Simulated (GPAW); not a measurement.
# Core-hole calculation of the S K edge in TaS2 (R-3m), part 2 of 3

Aim: the dependence of the S K near-edge features of TaS2 (R-3m) on volume.

GPAW 26.7.0; X-ray absorption from dipole matrix elements to empty bands, plane-wave PAW LDA.

So far. Step 2 (Ground state of the crystal): The mesh shows no gap, so the system is treated as a metal and the core electron is put at the Fermi level (neutral cell).

The database entry behind the starting cell has ideal inner coordinates that were not refined, so it need not match the best structure at ambient conditions.

### 4. Spectrum with XCH, S atom 2

The holes are 5.8 Å apart. In GPAW the data set carries the hole's charge, so charge=0 means a charged cell and charge=-1 a neutral one. The excited electron is kept in the cell, where it fills the lowest empty states and screens the hole. After the field has converged, empty bands are computed with the density fixed and the dipole matrix elements are summed.

The absorber has 3 Ta at 2.45 Å (pyramidal, site symmetry 3m).

Contents of xas.py:

```python
import numpy as np
from ase import Atoms
from ase.parallel import parprint, paropen
from gpaw import GPAW, PW, FermiDirac, Mixer, MixerDif, setup_paths
from gpaw.test import gen
setup_paths.insert(0, '.')
gen('S', name='fch1s', xcname='LDA', corehole=(1, 0, 1), write_xml=True)
from gpaw.mpi import world
world.barrier()

atoms = Atoms('Ta3S6',
    cell=[[-4.98, -2.87520434, 0],
     [4.98, -2.87520434, 0],
     [1.66, 0.95840145, 6.09666667]],
    scaled_positions=[[0, 0, 0],
     [0.66666667, 0.33333333, 0],
     [0.33333333, 0.66666667, 0],
     [0.75, 0, 0.25],
     [0.41666667, 0.33333333, 0.25],
     [0.08333333, 0.66666667, 0.25],
     [0.25, 0, 0.75],
     [0.91666667, 0.33333333, 0.75],
     [0.58333333, 0.66666667, 0.75]],
    pbc=True)
atoms.calc = calc = GPAW(legacy_gpaw=True, mode=PW(430), xc='LDA', setups={3: 'fch1s'},
    kpts={'size': (4, 4, 3), 'gamma': True}, occupations=FermiDirac(0.1),
    charge=-1, mixer=Mixer(0.1, 5, 50), maxiter=150,
    convergence={'density': 0.0001}, txt='scf.txt')
energy = atoms.get_potential_energy() + calc.get_reference_energy()
ef = calc.get_fermi_level()
out = dict(energy=energy, fermi=ef, forces=atoms.get_forces().tolist())
parprint(f'all-electron energy {energy:.4f} eV, Fermi level {ef:.4f} eV')
ev = np.array([[calc.get_eigenvalues(k, s) for k in range(len(calc.get_ibz_k_points()))] for s in range(calc.get_number_of_spins())])
out['homo'], out['lumo'], out['counts'] = ev[ev < ef].max(), ev[ev > ef].min(), sorted(set((ev < ef).sum((0, 2)).tolist()))
out['filled'] = (ev[:, 0] < ef).sum(1).tolist()

from ase.units import Ha
from gpaw.xas import dipole_matrix_elements
nb = int(calc.get_number_of_electrons() / 2) + 122
top, nb = nb, nb + 8 + nb // 12
nscf = calc.fixed_density(kpts={'size': (4, 4, 4), 'gamma': True}, nbands=nb,
    convergence={'bands': top, 'eigenstates': 1e-5}, maxiter=60, txt='nscf.txt')
cell = atoms.cell.array
ops = [cell.T @ U.T @ np.linalg.inv(cell.T) for U in nscf.wfs.kd.symmetry.op_scc]
E = np.arange(-6, 34, 0.1)
fwhm = np.interp(E, [4, 25], [0.9, 3.5])
Y, X, zero, highest = 0, 0, 1e9, 1e9
for spin in range(nscf.get_number_of_spins()):
    wfs = nscf.wfs
    A = dipole_matrix_elements(wfs.setups[3])
    eps = np.zeros((wfs.kd.nibzkpts, nb))
    d = np.zeros((3, A.shape[1], wfs.kd.nibzkpts, nb), complex)
    for kpt in wfs.kpt_u:
        if kpt.s == spin and 3 in kpt.P_ani:
            eps[kpt.k] = kpt.eps_n * Ha
            d[:, :, kpt.k] = (kpt.weight * wfs.nspins / 2) ** 0.5 * np.inner(A, kpt.P_ani[3])
    world.sum(eps)
    world.sum(d)
    T = np.einsum('amkn,bmkn->abkn', d, d.conj()).real
    T = sum(np.einsum('ai,ijkn,bj->abkn', R, T, R) for R in ops) / len(ops)
    empty = eps > ef
    zero, highest = min(zero, eps[empty].min()), min(highest, eps[:, top - 1].min())
    lines = [(eps, T, empty)] if spin == 0 else lines + [(eps, T, empty)]
for eps, T, empty in lines:
    f = np.einsum('aakn->akn', T).reshape(3, -1)
    x = eps.ravel() - zero
    w = np.interp(x, E, fwhm) / 2.35482
    g = np.exp(-0.5 * ((E[:, None] - x) / w) ** 2) / (w * (2 * np.pi) ** 0.5)
    Y = Y + (f * empty.ravel()) @ g.T
    X = X + (f * ~empty.ravel()) @ g.T
out.update(E=E.round(2).tolist(), xas=Y.tolist(), xes=X.tolist(), zero=zero, valid=highest - zero, nk=len(eps), nb=nb)
for i in range(0, len(E), 10):
    parprint(f'{E[i]:7.2f}', *(f'{v:10.3e}' for v in Y[:, i]))
import json
with paropen('out.json', 'w') as f:
    json.dump(out, f)
```

Started as:

```sh
> OMP_NUM_THREADS=1 mpirun -n 2 gpaw python xas.py
```

Numbers of over 12 decimals in the logs are rounded to 6 here.

Log:

```text
Input parameters:
  charge: -1
  convergence: {density: 0.0001}
  kpts: {gamma: True,
         size: (4, 4, 3)}
  maxiter: 150
  mixer: {backend: pulay,
          beta: 0.1,
          method: separate,
          nmaxold: 5,
          weight: 50}
  mode: {ecut: 430.0,
         name: pw}
  occupations: {fixmagmom: False,
                name: fermi-dirac,
                width: 0.1}
  setups: {3: fch1s}

Initialize ...

[... PAW data sets ...]

Reference energy: -1334229.432540  # eV

Spin-paired calculation

[... convergence settings ...]
Symmetries present (total): 1
  [... symmetry matrices ...]

48 k-points: 4 x 4 x 3 Monkhorst-Pack grid + [1/8,1/8,0.000000]
26 k-points in the irreducible part of the Brillouin zone
       k-points in crystal coordinates                weights
   0:     0.00000000    0.00000000    0.00000000          1/48
   1:     0.00000000    0.00000000    0.33333333          2/48
   2:     0.00000000    0.25000000   -0.33333333          2/48
   3:     0.00000000    0.25000000    0.00000000          2/48
   4:     0.00000000    0.25000000    0.33333333          2/48
   5:     0.00000000    0.50000000    0.00000000          1/48
   6:     0.00000000    0.50000000    0.33333333          2/48
   7:     0.25000000   -0.25000000   -0.33333333          2/48
   8:     0.25000000   -0.25000000    0.00000000          2/48
   9:     0.25000000   -0.25000000    0.33333333          2/48
          ...
  25:     0.50000000    0.50000000    0.33333333          2/48

Wave functions: Plane wave expansion
  Cutoff energy: 430.000 eV
  Number of coefficients (min, max): 3524, 3553
  Pulay-stress correction: 0.000000 eV/Ang^3 (de/decut=0.000000)
  Using FFTW library
  Wavefunction extrapolation:
    Improved wavefunction reuse through dual PAW basis

Occupation numbers: Fermi-Dirac:
  width: 0.1000  # eV

Eigensolver
   Davidson(niter=2)

Densities:
  Coarse grid: 28*28*32 grid
  Fine grid: 56*56*64 grid
  Total Charge: 0.000000

Density mixing:
  Method: separate
  Backend: pulay
  Linear mixing parameter: 0.1
  old densities: 5
  Width of damping distribution: 1.1
  Damping of long wavelength oscillations: 50

[... Hamiltonian set-up ...]
Number of atoms: 9
Number of atomic orbitals: 63
Number of bands in calculation: 50
Number of valence electrons: 76
Bands to converge: occupied

... initialized

Initializing position-dependent things.

Density initialized from atomic densities
Creating initial wave functions:
  50 bands from LCAO basis set

                 S
           S       S

        S       S       S
                 Ta
           Ta      Ta

Atomic positions and initial magnetic moments

Positions:
   0 Ta     0.000000    0.000000    0.000000    ( 0.0000,  0.0000,  0.0000)
   1 Ta    -1.660000   -2.875204    0.000000    ( 0.0000,  0.0000,  0.0000)
   2 Ta     1.660000   -2.875204    0.000000    ( 0.0000,  0.0000,  0.0000)
   3 S     -3.320000   -1.916803    1.524167    ( 0.0000,  0.0000,  0.0000)
   4 S     -0.000000   -1.916803    1.524167    ( 0.0000,  0.0000,  0.0000)
   5 S      3.320000   -1.916803    1.524167    ( 0.0000,  0.0000,  0.0000)
   6 S     -0.000000    0.000000    4.572500    ( 0.0000,  0.0000,  0.0000)
   7 S     -1.660000   -2.875204    4.572500    ( 0.0000,  0.0000,  0.0000)
   8 S      1.660000   -2.875204    4.572500    ( 0.0000,  0.0000,  0.0000)

Unit cell:
           periodic     x           y           z      points  spacing
  1. axis:    yes   -4.980000   -2.875204    0.000000    28     0.1716
  2. axis:    yes    4.980000   -2.875204    0.000000    28     0.1779
  3. axis:    yes    1.660000    0.958401    6.096667    32     0.1905

  Lengths:   5.750409   5.750409   6.390890
  Angles:   81.375178 107.453241 120.000000

Effective grid spacing dv^(1/3) = 0.1909

iter:   1   -85.224380
iter:   2   -84.152471   -0.67  -1.20
iter:   3   -82.473838   -1.06  -1.25
iter:   4   -82.333036   -1.90  -1.42
iter:   5   -82.300095   -1.57  -1.52
iter:   6   -82.299145c  -2.09  -1.93
iter:   7   -82.239838   -2.38  -2.14
iter:   8   -82.239153   -3.51  -2.38
iter:   9   -82.230915c  -3.21  -2.47
iter:  10   -82.230121c  -4.18  -2.90
iter:  11   -82.229811c  -4.55  -3.01
iter:  12   -82.229786c  -5.45  -3.27
iter:  13   -82.229795c  -5.74  -3.40
iter:  14   -82.229799c  -6.06  -3.73
iter:  15   -82.229796c  -6.79  -4.00
iter:  16   -82.229792c  -6.94  -4.09c
iter:  17   -82.229789c  -7.29  -4.27c
iter:  18   -82.229787c  -8.22c -4.58c

Converged after 18 iterations.

Dipole moment: (-0.148153, -0.085536, -0.256630) |e|*Ang

Energy contributions relative to reference atoms: (reference = -1334229.432540)

Kinetic:        +74.780170
Potential:      -81.020634
External:        +0.000000
XC:             -74.978695
Entropy (-ST):   -0.144207
Local:           -0.938525
SIC:             +0.000000
--------------------------
Free energy:    -82.301891
Extrapolated:   -82.229787

Showing only first 2 kpts
 Kpt  Band  Eigenvalues  Occupancy
  0    36      7.46038    1.68876
  0    37      7.60678    1.11313
  0    38      7.60752    1.10945
  0    39      8.80576    0.00002

  1    36      7.62420    1.02649
  1    37      7.62479    1.02355
  1    38      8.14460    0.01152
[...]
Fermi level: 7.62950

No gap
No difference between direct/indirect transitions

Forces in eV/Ang:
  0 Ta   -0.83439   -0.48173   -0.48558
  1 Ta    0.82686   -0.47625   -0.48477
  2 Ta    0.00098    0.95420   -0.48476
  3 S     0.00135    0.00078    1.07829
  4 S     0.00563   -0.00654    0.08697
  5 S    -0.00285    0.00815    0.08697
  6 S     0.12597    0.07273    0.07583
  7 S     0.02260   -0.18173    0.06626
  8 S    -0.14608    0.11043    0.06626
Scalar-relativistic atomic LDA calculation for S (Sulfur, Z=16)
Core hole in 1s state (1s occupation: 1.0)
450 radial gridpoints.
|------------------------------------------------|
|------------------------------------------------|
[... the atom generator's iteration count ...]

Energy contributions:
-------------------------
Kinetic:     +307.027779
XC:           -20.036781
Potential:   -593.463960
-------------------------
Total:       -306.472962

state      eigenvalue         ekin         rmax
-----------------------------------------------
1s^1.0 :   -94.587655   125.271961        0.063
2s^2.0 :    -9.346963    20.537295        0.374
2p^6.0 :    -7.528664    20.376522        0.303
3s^2.0 :    -1.141348     3.532854        1.290
3p^4.0 :    -0.722112     2.839097        1.384
-----------------------------------------------
(units: Bohr and Hartree)

Generating PAW setup
Kinetic energy of the core from tauc = 289.375410
Cutoffs:
rc(s)=1.840
rc(p)=1.850
rc(d)=1.700
rc(vbar)=1.720
rc(comp)=1.430
rc(nct)=1.850

Kinetic energy of the core states: 288.605682
Charge: 1.0
Core electrons: 9.0
Valence electrons: 6.0
Pseudo-core charge: 0.024693
Shape function alpha=4.890
Pseudo-electron charge 6.344591
state    eigenvalue         norm
--------------------------------
3s(2) :    -1.141348     1.235204
*s    :    -0.141348
3p(4) :    -0.722112     0.962372
*p    :     0.277888
*d    :     0.000000
--------------------------------

Diagonalizing with gridspacing h=0.050

state   all-electron     PAW
-------------------------------
3s:      -1.141348    -1.142157
3p:      -0.722112    -0.722797
*d:                   -0.153507
*f:                   -0.016109
-------------------------------
all-electron energy -1334311.6623 eV, Fermi level 7.6295 eV
[...]
31.00  2.251e-06  2.238e-06  2.900e-06
  32.00  2.326e-06  2.315e-06  3.368e-06
  33.00  2.406e-06  2.412e-06  3.697e-06
```

The job ended after 4.4 min (2 MPI ranks of Arm Neoverse V2, shared host; peak memory 0.56 GiB; 8.8 min of CPU time).

The S K spectrum, S atom 2, excited-electron core hole (neutral cell) (energy from the lowest empty level; intensity scaled to a mean of 1 over the first 20 eV; polarised curves are means over the symmetry-equivalent atoms):

| E (eV) | isotropic | ε ⊥ c | ε ∥ c |
| --- | --- | --- | --- |
| -2.0 | 0.00 | 0.00 | 0.00 |
| -1.0 | 0.00 | 0.00 | 0.00 |
| 0.0 | 0.46 | 0.50 | 0.37 |
| 1.0 | 1.04 | 1.08 | 0.94 |
| 2.0 | 0.73 | 0.67 | 0.84 |
| 3.0 | 1.09 | 1.37 | 0.52 |
| 4.0 | 1.48 | 1.68 | 1.10 |
| 5.0 | 0.84 | 0.47 | 1.59 |
| 6.0 | 1.10 | 0.85 | 1.61 |
| 7.0 | 0.93 | 0.89 | 1.02 |
| 8.0 | 1.14 | 1.05 | 1.31 |
| 9.0 | 1.35 | 1.28 | 1.48 |
| 10.0 | 1.35 | 1.45 | 1.15 |
| 11.0 | 1.30 | 1.44 | 1.04 |
| 12.0 | 0.99 | 1.04 | 0.88 |
| 13.0 | 0.78 | 0.81 | 0.71 |
| 14.0 | 0.71 | 0.76 | 0.63 |
| 15.0 | 0.73 | 0.72 | 0.75 |
| 16.0 | 0.87 | 0.86 | 0.89 |
| 17.0 | 0.91 | 0.94 | 0.84 |
| 18.0 | 0.87 | 0.91 | 0.78 |
| 19.0 | 0.87 | 0.87 | 0.87 |
| 20.0 | 0.90 | 0.87 | 0.96 |
| 21.0 | 0.93 | 0.90 | 0.99 |
| 22.0 | 0.94 | 0.95 | 0.93 |
| 23.0 | 0.89 | 0.94 | 0.79 |
| 24.0 | 0.78 | 0.84 | 0.64 |
| 25.0 | 0.69 | 0.75 | 0.58 |
| 26.0 | 0.68 | 0.71 | 0.60 |
| 27.0 | 0.71 | 0.73 | 0.67 |
| 28.0 | 0.76 | 0.77 | 0.76 |
| 29.0 | 0.83 | 0.81 | 0.86 |
| 30.0 | 0.89 | 0.85 | 0.98 |
| 31.0 | 0.96 | 0.87 | 1.13 |
| 32.0 | 1.04 | 0.90 | 1.31 |

Main maxima below 24 eV (height): 1.3 eV (1.07), 3.6 eV (1.81), 6.3 eV (1.17), 10.4 eV (1.36), 16.7 eV (0.92) and 21.8 eV (0.94). A K edge sees empty p states; the first features are S p mixed into the empty d states of the Ta neighbours, and the broad ones above probably into the cations' higher empty bands.

The total-energy difference is 2473.55 eV. One term is added: -16.82 eV, since the hole is spin-paired here and a spin-polarised one costs that much less in the free atom (computed apart). The photon energy is then 2456.73 eV. The functional leaves an error in such absolute values: in the free atom LDA prices this hole 9.1 eV below PBE (computed apart), and PBE is itself good to a few eV.

### 5. Reference energy of the supercell

The cell changes for the next run, so it gets a reference energy of its own.

The cell differs from the one that the last finished run ended in (a 5.750 → 5.572 Å, b 5.750 → 5.572 Å, c 6.391 → 6.193 Å).

Contents of scf.py:

```python
import numpy as np
from ase import Atoms
from ase.parallel import parprint, paropen
from gpaw import GPAW, PW, FermiDirac, Mixer, MixerDif, setup_paths
from gpaw.test import gen
setup_paths.insert(0, '.')
gen('S', name='nch1s', xcname='LDA', corehole=(1, 0, 0), write_xml=True)
from gpaw.mpi import world
world.barrier()

atoms = Atoms('Ta3S6',
    cell=[[-4.8258795, -2.78622283, 0],
     [4.8258795, -2.78622283, 0],
     [1.6086265, 0.92874094, 5.90798769]],
    scaled_positions=[[0, 0, 0],
     [0.66666667, 0.33333333, 0],
     [0.33333333, 0.66666667, 0],
     [0.75, 0, 0.25],
     [0.41666667, 0.33333333, 0.25],
     [0.08333333, 0.66666667, 0.25],
     [0.25, 0, 0.75],
     [0.91666667, 0.33333333, 0.75],
     [0.58333333, 0.66666667, 0.75]],
    pbc=True)
atoms.calc = calc = GPAW(legacy_gpaw=True, mode=PW(430), xc='LDA', setups={3: 'nch1s'},
    kpts={'size': (4, 4, 3), 'gamma': True}, occupations=FermiDirac(0.1),
    charge=0, mixer=Mixer(0.1, 5, 50), maxiter=150,
    convergence={'density': 0.0001}, txt='scf.txt')
energy = atoms.get_potential_energy() + calc.get_reference_energy()
ef = calc.get_fermi_level()
out = dict(energy=energy, fermi=ef, forces=atoms.get_forces().tolist())
parprint(f'all-electron energy {energy:.4f} eV, Fermi level {ef:.4f} eV')
ev = np.array([[calc.get_eigenvalues(k, s) for k in range(len(calc.get_ibz_k_points()))] for s in range(calc.get_number_of_spins())])
out['homo'], out['lumo'], out['counts'] = ev[ev < ef].max(), ev[ev > ef].min(), sorted(set((ev < ef).sum((0, 2)).tolist()))
out['filled'] = (ev[:, 0] < ef).sum(1).tolist()
import json
with paropen('out.json', 'w') as f:
    json.dump(out, f)
```

Started as:

```sh
> OMP_NUM_THREADS=1 mpirun -n 2 gpaw python scf.py
```

Log:

```text
Input parameters:
  convergence: {density: 0.0001}
  kpts: {gamma: True,
         size: (4, 4, 3)}
  maxiter: 150
  mixer: {backend: pulay,
          beta: 0.1,
          method: separate,
          nmaxold: 5,
          weight: 50}
  mode: {ecut: 430.0,
         name: pw}
  occupations: {fixmagmom: False,
                name: fermi-dirac,
                width: 0.1}
  setups: {3: nch1s}

Initialize ...

[...]
3s(2) :    -0.634959     1.191395
*s    :     0.365041
3p(4) :    -0.261139     0.997058
*p    :     0.738861
*d    :     0.000000
--------------------------------

Diagonalizing with gridspacing h=0.050

state   all-electron     PAW
-------------------------------
3s:      -0.634959    -0.635587
3p:      -0.261139    -0.261554
*d:                    0.043150
*f:                    0.074695
-------------------------------
all-electron energy -1336784.6695 eV, Fermi level 8.5629 eV
[key lines of the parts left out:]
Converged after 18 iterations.
Dipole moment: (-0.000000, -0.000000, -0.000000) |e|*Ang
Free energy:    -70.255212
Fermi level: 8.56288
```

Run time: 53 s. Hardware: 2 MPI ranks; peak memory 0.26 GiB.

Reference energy: -1336784.670 eV with the cores included.

### 6. Spectrum with XCH, S atom 2

Shorter bonds are expected to push antibonding states and scattering resonances up, and longer ones down; the cell is scaled to test that.

Changed against the first core-hole run: volume scale from 1 to 0.91.

Changes to xas.py since step 4:

```diff
@@ -11,5 +11,5 @@
 atoms = Atoms('Ta3S6',
-    cell=[[-4.98, -2.87520434, 0],
-     [4.98, -2.87520434, 0],
-     [1.66, 0.95840145, 6.09666667]],
+    cell=[[-4.8258795, -2.78622283, 0],
+     [4.8258795, -2.78622283, 0],
+     [1.6086265, 0.92874094, 5.90798769]],
     scaled_positions=[[0, 0, 0],
@@ -38,5 +38,5 @@
 from gpaw.xas import dipole_matrix_elements
-nb = int(calc.get_number_of_electrons() / 2) + 122
+nb = int(calc.get_number_of_electrons() / 2) + 112
 top, nb = nb, nb + 8 + nb // 12
-nscf = calc.fixed_density(kpts={'size': (4, 4, 4), 'gamma': True}, nbands=nb,
+nscf = calc.fixed_density(kpts={'size': (5, 5, 4), 'gamma': True}, nbands=nb,
     convergence={'bands': top, 'eigenstates': 1e-5}, maxiter=60, txt='nscf.txt')
```

Started as:

```sh
> OMP_NUM_THREADS=1 mpirun -n 2 gpaw python xas.py
```

Log:

```text
Input parameters:
  charge: -1
  convergence: {density: 0.0001}
  kpts: {gamma: True,
         size: (4, 4, 3)}
  maxiter: 150
  mixer: {backend: pulay,
          beta: 0.1,
          method: separate,
          nmaxold: 5,
          weight: 50}
  mode: {ecut: 430.0,
         name: pw}
  occupations: {fixmagmom: False,
                name: fermi-dirac,
                width: 0.1}
  setups: {3: fch1s}

Initialize ...

[...]
*p    :     0.277888
*d    :     0.000000
--------------------------------

Diagonalizing with gridspacing h=0.050

state   all-electron     PAW
-------------------------------
3s:      -1.141348    -1.142157
3p:      -0.722112    -0.722797
*d:                   -0.153507
*f:                   -0.016109
-------------------------------
all-electron energy -1334311.1361 eV, Fermi level 8.8053 eV
[...]
32.00  2.139e-06  2.128e-06  2.452e-06
  33.00  2.213e-06  2.195e-06  2.918e-06
[key lines of the parts left out:]
Converged after 19 iterations.
Dipole moment: (-0.126659, -0.073127, -0.223697) |e|*Ang
Free energy:    -81.767447
Fermi level: 8.80530
```

Elapsed: 5.6 min, on 2 MPI ranks; peak memory 0.61 GiB; 11 min of CPU time.

| E (eV) | first run | this run |
| --- | --- | --- |
| -2.0 | 0.00 | 0.00 |
| -1.0 | 0.00 | 0.00 |
| 0.0 | 0.46 | 0.49 |
| 1.0 | 1.04 | 1.05 |
| 2.0 | 0.73 | 0.78 |
| 3.0 | 1.09 | 0.72 |
| 4.0 | 1.48 | 1.54 |
| 5.0 | 0.84 | 0.84 |
| 6.0 | 1.10 | 0.75 |
| 7.0 | 0.93 | 1.15 |
| 8.0 | 1.14 | 1.16 |
| 9.0 | 1.35 | 1.28 |
| 10.0 | 1.35 | 1.33 |
| 11.0 | 1.30 | 1.30 |
| 12.0 | 0.99 | 1.12 |
| 13.0 | 0.78 | 0.97 |
| 14.0 | 0.71 | 0.81 |
| 15.0 | 0.73 | 0.74 |
| 16.0 | 0.87 | 0.84 |
| 17.0 | 0.91 | 0.96 |
| 18.0 | 0.87 | 0.94 |
| 19.0 | 0.87 | 0.88 |
| 20.0 | 0.90 | 0.89 |
| 21.0 | 0.93 | 0.91 |
| 22.0 | 0.94 | 0.92 |
| 23.0 | 0.89 | 0.91 |
| 24.0 | 0.78 | 0.86 |
| 25.0 | 0.69 | 0.79 |
| 26.0 | 0.68 | 0.70 |
| 27.0 | 0.71 | 0.64 |
| 28.0 | 0.76 | 0.65 |
| 29.0 | 0.83 | 0.70 |
| 30.0 | 0.89 | 0.75 |
| 31.0 | 0.96 | 0.80 |
| 32.0 | 1.04 | 0.87 |

This run also has another mesh (5×5×4 against 4×4×4), so the 15 % r.m.s. difference can't be laid on the changed setting alone. The highest intensity below 16 eV goes from 3.6 eV (1.81) to 4.0 eV (1.54).

The photon energy of the zero moves by -0.02 eV.

### 7. Reference energy of the supercell

The cell changes for the next run, so it gets a reference energy of its own.

The cell differs from the one that the last finished run ended in (a 5.572 → 5.633 Å, b 5.572 → 5.633 Å, c 6.193 → 6.260 Å).

Changes to scf.py since step 5:

```diff
@@ -11,5 +11,5 @@
 atoms = Atoms('Ta3S6',
-    cell=[[-4.8258795, -2.78622283, 0],
-     [4.8258795, -2.78622283, 0],
-     [1.6086265, 0.92874094, 5.90798769]],
+    cell=[[-4.87833882, -2.81651023, 0],
+     [4.87833882, -2.81651023, 0],
+     [1.62611294, 0.93883674, 5.97220998]],
     scaled_positions=[[0, 0, 0],
```

Started as:

```sh
> OMP_NUM_THREADS=1 mpirun -n 2 gpaw python scf.py
```

Log:

```text
Input parameters:
  convergence: {density: 0.0001}
  kpts: {gamma: True,
         size: (4, 4, 3)}
  maxiter: 150
  mixer: {backend: pulay,
          beta: 0.1,
          method: separate,
          nmaxold: 5,
          weight: 50}
  mode: {ecut: 430.0,
         name: pw}
  occupations: {fixmagmom: False,
                name: fermi-dirac,
                width: 0.1}
  setups: {3: nch1s}

Initialize ...

[...]
3s(2) :    -0.634959     1.191395
*s    :     0.365041
3p(4) :    -0.261139     0.997058
*p    :     0.738861
*d    :     0.000000
--------------------------------

Diagonalizing with gridspacing h=0.050

state   all-electron     PAW
-------------------------------
3s:      -0.634959    -0.635587
3p:      -0.261139    -0.261554
*d:                    0.043150
*f:                    0.074695
-------------------------------
all-electron energy -1336785.0238 eV, Fermi level 8.1553 eV
[key lines of the parts left out:]
Converged after 18 iterations.
Dipole moment: (-0.000000, -0.000000, -0.000000) |e|*Ang
Free energy:    -70.610332
Fermi level: 8.15529
```

Elapsed: 53 s, on 2 MPI ranks; peak memory 0.27 GiB; 1.8 min of CPU time.

Reference energy: -1336785.024 eV with the cores included.

(Part 2 of 3 ends here.)

[Banner, clock and machine lines of the logs are left out without a mark of their own.]

[Logs are printed without paths, hosts, clocks, repeated set-up lines and the standing remarks that a program may print on its own settings, such as how far it seeks lower states.]

[Hosts, paths, dates, database ids (printed as entryN), source tags and the programs' standing remarks are cut or masked in the printed files.]

[Lists of maxima count a maximum above −3 eV only where it reaches 4 % of the highest in the window and stands out from its surroundings by 2 % of it (1.5 % where it reaches 55 %); shoulders and weaker maxima are passed over, and of the rest the first, up to two pre-edge ones and the few strongest are named.]
